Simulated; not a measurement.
# S_N in Li9S3N (Pm-3m), charge 0, part 3 of 3

One charge state (0) of a antisite in Li9S3N (Pm-3m), run in a cell of 104 host atoms with 1 N taken out and 1 S put in.

Plane-wave PAW DFT, PBEsol and LDA; relaxation and single points of a defect supercell.

So far. Step 3 (Levels and charges at this geometry): Under PBEsol at the first k-point of a 2×2×2 shifted mesh, the highest filled state is spin up, spread over 91 of 104 atoms, and the lowest empty one, 0.12 eV above it, is spin up, spread over 91 of 104 atoms.

**4. Single point on the relaxed structure, LDA**

Level of this step: plane-wave PAW DFT, LDA; single point of a neutral defect supercell on the structure relaxed with PBEsol.

LDA on the same structure is run to see how far the result rests on the functional, though not on the errors that semilocal functionals share; the sampling changes too, to one point at (¼, ¼, ¼), so differences hold both changes. This run also reports how far each state near the gap is spread, and the spin density at the nuclei.

The sampling is now one point at (¼, ¼, ¼).

File q0_M1.lda/input.yaml:

```yaml
crystal:
  checkpoint: "../q0_M1.relax.run"
  host: checkpoint
basis:
  ecutwfc: 420
  xc_grid: 2
hamiltonian:
  xc: lda
kpoints:
  mp_grid: { grid: [1, 1, 1], shift: [0.25, 0.25, 0.25] }
magnetization:
  spin_polarized: true
  initial_magnetization: 1
  spin_locking: { lock_magnetization: hard }
scf:
  occupations: { method: fermi_dirac, width: 0.01 }
  max_iter: 60
output:
  forces: true
  eigenvalues: true
  charged_corrections:
    epsilon: 4.54
    static_epsilon: 11.18
    defect_position: [0.5, 0.5, 0.5]
  eigenstates: { localisation: true }
  populations: true
  efg: {}
  band_densities: [{ bands: [v1, v1] }, { bands: [c1, c1] }]
  write_density: true
  write_potential: true
  volumetric_format: npy
checkpoint:
  write: "../q0_M1.lda.run"
  compress: false
  write_wavefunctions: false
  write_every: 100000
```

Run with:

```bash
> dft run input.yaml --threads 4 --pin off --max-ram 7536MiB --backend cpu --events-out ev --progress --plain --runs-dir out
```

Numbers of over 12 decimals in the logs are rounded to 6 here.

Log:

```text
[...]
Crystal: 104 atoms, lattice volume = 1298.402 Å³
Basis set: ecut = 420 eV, 25413 PW (Γ), exchange–correlation on 150×150×150 points (8 copies of the dense FFT grid, shifted against one another)
Bands: 305, of which v1, the nominal top of the filled ones, is band 201 counted from 1 (200 counted from 0)
Symmetry: 1 space group operations
[...]
k-points: 1
[...]
Starting moments: Σ|m| = 1 μB on 104 of 104 sites
[...]
SCF iter   1: F=—  HF=-39005.358232 eV  |F-HF|=—  |Δ(HF+E_count)|=         —  Δρ=2.00e-2 (↑1.89e-2 ↓2.00e-2)  dr2=4.58e1  dr2_m=1.58e-2  M=1.000 μB ∫|m|=1.001 μB  β_m=0.30  ethr=3.10e-3  ⟨swp⟩=6.0  Hψ=2594  notcnv=0  defer=150
[...]
--- Löwdin populations: 104 sites ---
  site symbol       q [e]    m [muB]
     0     Li      2.3661     0.0073
     1     Li      2.3588     0.0008
     2     Li      2.3585     0.0008
[...]
18     Li      2.3609     0.0022
[...]
26     Li      2.3663     0.0076
[...]
43     Li      2.3613     0.0026
[...]
59     Li      2.3613     0.0026
[...]
68     Li      2.3663     0.0076
  [... 17 atoms left out ...]
    86     Li      2.3609     0.0022
  [... 2 atoms left out ...]
    89      S      7.0786     0.0012
  [... 2 atoms left out ...]
    92     Li      2.3584     0.0008
  [... 10 atoms left out ...]
   103      S      7.1305    -0.0014
  spilling = 0.017907 (of n_electrons = 401.000000)
--- Band densities, each state counted as filled ---
  window                                       electrons  max residual (eV)  cut levels
  bands: [v1, v1]                    1.000000 + 1.000000             6.0e-5           0
  bands: [c1, c1]                    1.000000 + 1.000000             6.1e-5           0
[key lines of the parts left out:]
SCF converged after 11 iterations
Magnetization: 1.0000 μB (201.0000 up, 200.0000 down)
Free energy (F): -38992.000811 eV
Fermi energy:    6.481380 (↑ 6.485968, ↓ 5.027713) eV
```

Elapsed: 96 s, on 4 threads of Arm Neoverse V1, shared host; peak memory 3.7 GiB.

Under LDA at one point at (¼, ¼, ¼) the largest force component on this structure is 0.04 eV/Å.

Under LDA at one point at (¼, ¼, ¼), the highest filled state is spin up, spread over 91 of 104 atoms, and the lowest empty one, 0.09 eV above it, is spin down, spread over 91 of 104 atoms.

The atoms' spheres hold 0.18 of the 1 μB, none over 0.01 μB.

Contact couplings A = (2/3) μ0 ge μB gN μN ρs / (2S h), for each element's most abundant magnetic isotope:

| atom | isotope | distance from the centre (Å) | contact spin density (e/Å³) | A (MHz) |
| --- | --- | --- | --- | --- |
| S51 | 33S | 3.89 | 0.511 | 26.0 |
| S90 | 33S | 3.88 | 0.510 | 26.0 |
| S103 | 33S | 3.89 | 0.503 | 25.6 |
| S38 | 33S | 3.89 | 0.502 | 25.5 |
| S25 | 33S | 6.69 | 0.430 | 21.9 |

Electrostatic potential energy in the ac plane at fractional y = 0.500, through the centre, with atoms of S and N within 0.45 Å of it. With pseudopotentials it is smooth inside the atoms' cores, unlike the true potential.

Ten even steps from '_' (-35 eV) to '@' (8 eV), each cell a mean:
```
__--%%@@@@@@@@@@@@@@@@@@@@@@--__..**@@@@@@@@@@@@@@@@@@@@@@##..
%%@@@@@@@@@@@@@@@@@@@@@@@@@@@@%%%%@@@@@@@@@@@@@@@@@@@@@@@@@@%%
@@@@@@@@@@@@@@@@@@@@@@@@@@@@@@@@@@@@@@@@@@@@@@@@@@@@@@@@@@@@@@
@@@@@@@@@@@@%%%%%%%%@@@@@@@@@@@@@@@@@@@@@@@@%%##%%@@@@@@@@@@@@
@@@@@@@@@@%%==....==%%@@@@@@@@@@@@@@@@@@@@##::..::**@@@@@@@@@@
@@@@@@@@@@**........**@@@@@@@@@@@@@@@@@@%%==__::__::%%@@@@@@@@
@@@@@@@@@@##::____::##@@@@@@@@@@@@@@@@@@%%++______==%%@@@@@@@@
@@@@@@@@@@@@##++++##@@@@@@@@@@@@@@@@@@@@@@%%**++**%%@@@@@@@@@@
@@@@@@@@@@@@@@@@@@@@@@@@@@@@@@@@@@@@@@@@@@@@@@@@@@@@@@@@@@@@@@
@@@@@@@@@@@@@@@@@@@@@@@@@@@@%%%%%%@@@@@@@@@@@@@@@@@@@@@@@@@@@@
==##@@@@@@@@@@@@@@@@@@@@@@##--..::++%%@@@@@@@@@@@@@@@@@@@@%%++
__..%%@@@@@@@@@@@@@@@@@@@@++__......##@@@@@@@@@@@@@@@@@@@@++__
__--%%@@@@@@@@@@@@@@@@@@@@**..____--%%@@@@@@@@@@@@@@@@@@@@##..
%%@@@@@@@@@@@@@@@@@@@@@@@@%%**==++##@@@@@@@@@@@@@@@@@@@@@@@@%%
@@@@@@@@@@@@@@@@@@@@@@@@@@@@@@@@@@@@@@@@@@@@@@@@@@@@@@@@@@@@@@
@@@@@@@@@@@@%%%%%%@@@@@@@@@@@@@@@@@@@@@@@@@@%%%%%%@@@@@@@@@@@@
@@@@@@@@@@%%==::::++%%@@@@@@@@@@@@@@@@@@@@##--..--**@@@@@@@@@@
@@@@@@@@@@**........**@@@@@@@@@@@@@@@@@@%%==__::__--%%@@@@@@@@
@@@@@@@@@@**..____::##@@@@@@@@@@@@@@@@@@%%++__..__==%%@@@@@@@@
@@@@@@@@@@%%**====##%%@@@@@@@@@@@@@@@@@@@@%%++==++##@@@@@@@@@@
@@@@@@@@@@@@@@@@@@@@@@@@@@@@@@@@@@@@@@@@@@@@@@@@@@@@@@@@@@@@@@
@@@@@@@@@@@@@@@@@@@@@@@@@@@@@@@@@@@@@@@@@@@@@@@@@@@@@@@@@@@@@@
==##@@@@@@@@@@@@@@@@@@@@@@@@##==++%%@@@@@@@@@@@@@@@@@@@@@@%%++
__..%%@@@@@@@@@@@@@@@@@@@@%%::____++@@@@@@@@@@@@@@@@@@@@@@++__
```
Columns run along a (10.9 Å; values clipped at the 3rd and 97th percentile), rows up along c (10.9 Å). Atoms in or near the plane, at fractional coordinates: S at (0.25, 0.25), N at (0.00, 0.00), S at (0.25, 0.75), N at (0.00, 0.50), S at (0.75, 0.25), N at (0.50, 0.00), S at (0.75, 0.75), S at (0.50, 0.50).

From the caveats of place-levels on the PBEsol run of this state at a 2×2×2 shifted mesh, each cut to its opening words:

- charge 0 (1 μB): a band-filling correction moves a carrier to the host's band edge, which changes its energy by -0.260 eV
- charge 0 (1 μB): its displacements don't fall off away from the defect: farther atoms stand 0.028 Å off the host's places

**5. Summary of results**

```yaml
charge: 0
total_moment: 1.00 μB, locked in the input
energy_gained_in_the_first_finished_relaxation_of_this_state_as_set_up: 2.92 eV, from the randomly displaced start
largest_displacement_from_the_ideal_sites_pbesol: 0.27 Å
neighbours_of_s104_pbesol: Li 2.32, Li 2.32, Li 2.32, Li 2.32, Li 2.32, Li 2.32, Li 2.32, Li 2.32 Å
move_of_s104_off_its_site: 0.00 Å
highest_filled_state_at_the_first_k_point_pbesol_2x2x2_shifted_mesh: spin up, spread over 91 of 104 atoms
lowest_empty_state_at_the_first_k_point_pbesol_2x2x2_shifted_mesh: 0.12 eV above it, spin up, spread over 91 of 104 atoms
highest_filled_state_at_the_first_k_point_lda_one_point_at: spin up, spread over 91 of 104 atoms
lowest_empty_state_at_the_first_k_point_lda_one_point_at: 0.09 eV above it, spin down, spread over 91 of 104 atoms
```

**Reading.** At charge 0 the cell relaxes by 2.92 eV from its start (a figure that depends in part on that start) in its first finished relaxation; after the last one (PBEsol) atoms stand up to 0.27 Å from the ideal sites; at the first k-point (PBEsol, 2×2×2 shifted mesh) the highest filled state is spread over 91 of 104 atoms and the lowest empty one lies 0.12 eV above it. place-levels (PBEsol) holds charge 0 at 1 μB, and puts (+1/0) at 2.44 eV (with band filling) above the valence top, with a gap of 2.37 eV. The energy fell by 2.917 eV from the randomly displaced start; against the sites as typed, Li3 ends farthest off, by 0.27 Å, once the mean shift is taken out. Under PBEsol at a 2×2×2 shifted mesh, the place-levels run that reads this state adds a band-filling term of -0.26 eV, which it does where it finds carriers beyond a band edge of the host. Under PBEsol the spin or a carrier reads as spread out; as far as it is, those hyperfine couplings shrink as the cell grows and aren't those of a centre alone. Under LDA at one point at (¼, ¼, ¼), the place-levels run that reads this state adds a band-filling term of -0.31 eV, which it does where it finds carriers beyond a band edge of the host. Under LDA the spin or a carrier reads as spread out; as far as it is, those hyperfine couplings shrink as the cell grows and aren't those of a centre alone. Keep in mind (PBEsol results): PBEsol makes the gap too small and tends to spread out bound carriers.

[Logs are printed without paths, hosts, clocks, repeated set-up lines and the standing remarks that a program may print on its own settings, such as how far it seeks lower states.]

[Hosts, paths, dates, database ids (printed as entryN), source tags and the programs' standing remarks are cut or masked in the printed files.]

[A defect's name tells the site on which it was built; relaxed atoms can leave that site.]

[For some hosts the program warned that the k-mesh of the response run may be too coarse for force constants and the static dielectric constant; such warnings are not shown here.]
